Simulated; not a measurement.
# Quasi-harmonic thermodynamics of Ce (Fm-3m), part 2 of 5

Wanted: α(T), C_P(T) and B(T) of Ce in the quasi-harmonic approximation.

DFT PBEsol, scalar-relativistic, plane waves, PAW (the session's first sound run).

So far. Step 2 (A first coarse run): The start is under -8.9 GPa at this level and looks like a metal on this mesh.

## (5) Tight relaxation

The thresholds are tightened for a last relaxation ahead of the phonons, and where mesh or smearing change with them the cell follows.

input.yaml reads:

```yaml
crystal:
  lattice:
    - [0.0, 2.2909571151, 2.2909571151]
    - [2.2909571151, 0.0, 2.2909571151]
    - [2.2909571151, 2.2909571151, 0.0]
  atoms:
    - { symbol: Ce, position: [0.0, 0.0, 0.0] }
kpoints:
  mp_grid: { grid: [16, 16, 16] }
hamiltonian:
  xc: pbesol
scf:
  occupations: { method: methfessel_paxton, width: 0.2 }
  lower_state_search: "off"
output:
  forces: true
  stress: true
  eigenvalues: true
  write_density: true
  write_potential: true
  elf: true
  volumetric_format: npy
relax:
  adjacent_minimum: "off"
  f_tol: 0.001
  max_steps: 60
  cell: { stress_tol: 0.01 }
```

On the command line:

```console
$ dft run input.yaml --threads 8 --pin off --max-ram 16384MiB --backend cpu --events-out ev --progress --plain --runs-dir out
```

Numbers of over 12 decimals in the logs are rounded to 6 here.

Output:

```text
[...]
Crystal: 1 atoms, lattice volume = 24.048 Å³
Basis set: ecut = 420 eV, 459 PW (Γ), exchange–correlation on 48×48×48 points (8 copies of the dense FFT grid, shifted against one another)
Bands: 16, of which v1, the nominal top of the filled ones, is band 6 counted from 1 (5 counted from 0)
Symmetry: 48 space group operations
[...]
k-points: 145 of 4096
[...]
SCF iter   1: F=—  HF=-6488.866985 eV  |F-HF|=—  |Δ(HF+E_count)|=         —  Δρ=2.70e-1  dr2=1.14e1  ethr=3.10e-3  ⟨swp⟩=4.9  Hψ=12721  notcnv=0
[...]
SCF iter  11: F=-6484.845924 eV  HF=-6484.845924 eV  |F-HF|=1.56e-8  |Δ(HF+E_count)|=   4.71e-9  S|Δr|=    0.00e0  Δρ=9.18e-6  dr2=1.57e-8  ethr=1.39e-10  ⟨swp⟩=5.8  Hψ=10204  notcnv=0
SCF 1 converged in 11 iterations: F = -6484.845924 eV  dr2 = 1.57e-8
[...]
relax step   1: F+E_penalty+E_count = -6484.84592350 eV  Δ(F+E_penalty+E_count) = +0.000e0 eV  max|allowed force component| = 0.000e0 eV/Å  Δτ_max = 0.0000 Å  P = -0.098 GPa  Ω = 24.048 Å³  (11 SCF iters, dr2 threshold 1.00e-7 eV, accepted)
Crystal: 1 atoms, lattice volume = 23.998 Å³
[...]
SCF iter   4: F=-6484.845945 eV  HF=-6484.845945 eV  |F-HF|=1.77e-9  |Δ(HF+E_count)|=   6.67e-8  S|Δr|=    0.00e0  Δρ=3.71e-6  dr2=2.69e-9  ethr=2.01e-10  ⟨swp⟩=10.1  Hψ=14040  notcnv=0
SCF 2 converged in 4 iterations: F = -6484.845945 eV  dr2 = 2.69e-9
relax step   2: F+E_penalty+E_count = -6484.84594514 eV  Δ(F+E_penalty+E_count) = -2.163e-5 eV  max|allowed force component| = 0.000e0 eV/Å  Δτ_max = 0.0000 Å  P = +0.006 GPa  Ω = 23.998 Å³  energy of the carried Pulay correction = +7.407e-6 eV  (4 SCF iters, dr2 threshold 2.41e-8 eV, accepted)
[...]
SCF iter   4: F=-6484.845937 eV  HF=-6484.845937 eV  |F-HF|=9.09e-13  |Δ(HF+E_count)|=  3.64e-12  S|Δr|=    0.00e0  Δρ=5.74e-8  dr2=2.98e-13  ethr=1.00e-12  ⟨swp⟩=4.9  Hψ=8878  notcnv=0
SCF 3 converged in 4 iterations: F = -6484.845937 eV  dr2 = 2.98e-13
relax step   3: F+E_penalty+E_count = -6484.84593718 eV  Δ(F+E_penalty+E_count) = +7.960e-6 eV  max|allowed force component| = 0.000e0 eV/Å  Δτ_max = 0.0000 Å  P = +0.007 GPa  Ω = 23.998 Å³  stress off target by 6.75e-3 GPa  SCF on the basis re-selected at this cell (its energy is not comparable with the rows above)  (4 SCF iters)
[...]
SCF converged after 4 iterations
Stability not checked: this state was not tested for a lower state beside it, because cold or Methfessel-Paxton smearing, or corrected tetrahedra, fill the levels in a way that the test cannot read (fill_not_monotonic; see scf.lower_state_search)
Free energy (F): -6484.845937 eV
[...]
Internal energy: -6484.850439 eV  (E = F + TS)
E sigma→0 (E₀):  -6484.847063 eV
Entropy (-TS):   0.004502 eV (4.502 meV/atom)
Fermi energy:    18.123643 eV
[...]
--- Stress (GPa, compression-positive) ---
        0.006749      -0.000000      -0.000000
       -0.000000       0.006749      -0.000000
       -0.000000      -0.000000       0.006749
  P = ⅓ Tr σ = 0.0067 GPa (0.067 kbar)
--- Band table (eV; the first three rows and the last of 145) ---
  k-point 0: bands = [... 2 lower, 2.5462, 2.5462, 15.4808, 17.7871, 18.5073, 18.5073, 18.5073, 19.3955, ... 6 higher]
  k-point 1: bands = [... 2 lower, 2.5273, 2.5273, 15.6868, 17.7201, 18.4876, 18.5139, 18.5139, 19.2278, ... 6 higher]
  k-point 2: bands = [... 2 lower, 2.4741, 2.4741, 16.1837, 17.6106, 18.4310, 18.5341, 18.5341, 19.0237, ... 6 higher]
  k-point 144: bands = [... 2 lower, 0.0762, 1.0620, 16.7541, 18.0950, 18.0950, 18.2874, 18.8829, 18.8829, ... 6 higher]
--- Relaxed structure (2 steps of the walk, 2 accepted, 1 SCFs on fresh bases) ---
[...]
cell:  # Å, volume = 23.9983 Å³
    - [0, 2.289376, 2.289376]
    - [2.289376, 0, 2.289376]
    - [2.289376, 2.289376, 0]
  atoms:
    - { symbol: Ce, position: [0.0, 0.0, 0.0] }
```

Run time: 2.1 s. Hardware: 8 threads of Arm Neoverse V2, shared host; peak memory 0.35 GiB.

Little changed from the start: no atom moved by 0.005 Å and no cell edge by 0.1 %.

This step gave:

| Property | Result |
| --- | --- |
| pressure | 0.006749 GPa |
| volume per atom | 24.00 Å³/atom |

ELF in the ac plane of the conventional cell at fractional y = 0.000, with atoms of Ce within 0.2 Å of it. It is the smooth field of the valence electrons, not physical close to the nuclei.

Ten even steps from '_' (0.09) to '@' (0.85), each cell a mean:
```
::%%@@**::--++++==::--%%@@==
@@@@%%--..::----::..::**@@@@
%%##==..__..::::..____::**%%
--::..__..--****++::____::--
::......==%%@@@@@@**::__..::
==--..::##@@%%**@@@@++..::==
**==::--%%@@::__**@@**::--++
++==::--%%@@==::%%@@**::--++
--::..::**@@@@@@@@%%--..::--
::..____::**%%%%##==..__..::
**++::____::----::..__..--**
@@@@**::__..::::......==%%@@
**@@@@++..::====--..::##@@%%
__**@@**::--++**==::--%%@@::
```
Columns run along a (4.6 Å), rows up along c (4.6 Å), edges of the conventional cell, whose origin can differ from the input's. Atoms in or near the plane, at fractional coordinates: Ce at (0.00, 0.00), Ce at (0.50, 0.50).

Valence density in the ac plane of the conventional cell at fractional y = 0.000, with atoms of Ce within 0.2 Å of it. It is the smooth field of the valence electrons, not physical close to the nuclei.

Ten even steps from '_' (-3.0 e/Å³) to '@' (2.3 e/Å³), each cell a mean:
```
--@@@@****++++++++++**##@@**
@@@@##**++++++++++++****%%@@
%%##****++++******++++****##
******++**************++****
++++++****##@@@@%%##**++++++
++++++**##@@@@%%@@%%****++++
++++++**%%@@--__%%@@****++++
++++++**##@@**--@@@@****++++
++++++****%%@@@@@@##**++++++
****++++****##%%##****++++**
********++**********++******
@@%%##**++++++++++++****##@@
%%@@%%****++++++++++**##@@@@
__%%@@****++++++++++**%%@@--
```
Columns run along a (4.6 Å), rows up along c (4.6 Å), edges of the conventional cell, whose origin can differ from the input's. Atoms in or near the plane, at fractional coordinates: Ce at (0.00, 0.00), Ce at (0.50, 0.50).

Electrostatic potential energy in the ac plane of the conventional cell at fractional y = 0.000, with atoms of Ce within 0.2 Å of it. With pseudopotentials it is smooth inside the atoms' cores, unlike the true potential.

Ten even steps from '_' (-49 eV) to '@' (20 eV), each cell a mean:
```
__..==##@@@@@@@@@@@@%%++::__
::--++%%@@@@@@@@@@@@@@##==::
++**%%@@@@@@@@@@@@@@@@%%##++
%%%%@@@@@@%%######%%@@@@@@%%
@@@@@@@@%%++==--==##%%@@@@@@
@@@@@@%%**--..__::==##@@@@@@
@@@@@@%%++::______--##@@@@@@
@@@@@@%%++::____..==##@@@@@@
@@@@@@@@##==::::--++%%@@@@@@
@@@@@@@@%%##++++**%%@@@@@@@@
####%%@@@@@@%%%%%%@@@@@@%%##
--==##%%@@@@@@@@@@@@@@%%++==
__::==##@@@@@@@@@@@@%%**--..
____--##@@@@@@@@@@@@%%++::__
```
Columns run along a (4.6 Å; values clipped at the 3rd and 97th percentile), rows up along c (4.6 Å), edges of the conventional cell, whose origin can differ from the input's. Atoms in or near the plane, at fractional coordinates: Ce at (0.00, 0.00), Ce at (0.50, 0.50).

The residual pressure is 0.0067 GPa, small enough for phonons.

## (6) A faulty attempt

This input was changed on purpose, to see how the program answers.

input.yaml reads:

```yaml
crystal:
  lattice:
    - [0.0, 2.2893756628, 2.2893756628]
    - [2.2893756628, 0.0, 2.2893756628]
    - [2.2893756628, 2.2893756628, 0.0]
  atoms:
    - { symbol: Ce, position: [0.0, 0.0, 0.0] }
kpoints:
  mp_grid: { grid: [17, 17, 17] }
hamiltonian:
  xc: pbesol
scf:
  occupations: { method: methfessel_paxton, width: 0.2 }
  lower_state_search: "off"
  max_iter: 50
output:
  eigenvalues: true
phonons:
  supercell: [2, 2, 2]
  thermal_expansion: {}
```

Output:

```text
Error: 3 input errors — fix all and re-run
  1. invalid value for `phonons.supercell`: axis 0: the count 2 must divide kpoints.mp_grid.grid dimension 17 — the displaced supercells solve the k-mesh folded onto them, whose points must be the deck's own; the next dimension that the batch's repeats divide is 18
  2. invalid value for `phonons.supercell`: axis 1: the count 2 must divide kpoints.mp_grid.grid dimension 17 — the displaced supercells solve the k-mesh folded onto them, whose points must be the deck's own; the next dimension that the batch's repeats divide is 18
  3. invalid value for `phonons.supercell`: axis 2: the count 2 must divide kpoints.mp_grid.grid dimension 17 — the displaced supercells solve the k-mesh folded onto them, whose points must be the deck's own; the next dimension that the batch's repeats divide is 18
```

Wall time 0.03 s (8 threads); peak memory 0.03 GiB.

The input was rejected at the start.

The program's message: “Error: 3 input errors — fix all and re-run
  1. invalid value for `phonons.supercell`: axis 0: the count 2 must divide kpoints.mp_grid.grid dimension 17 — the displaced supercells solve the k-mesh fol …”

The fault put into the input: a k mesh that the supercell doesn't divide.

(Part 2 of 5 ends here.)

[Logs are printed without paths, hosts, clocks, repeated set-up lines and the standing remarks that a program may print on its own settings, such as how far it seeks lower states.]

[Hosts, paths, dates, database ids (printed as entryN), source tags and the programs' standing remarks are cut or masked in the printed files.]

[A step with changed settings may run another functional than the one named; its input shows which.]

[Pressures of single members of a volume series are the stress at the run's cutoff; with an incomplete basis they can lie off −dE/dV of the same runs, and they are not shown converged.]
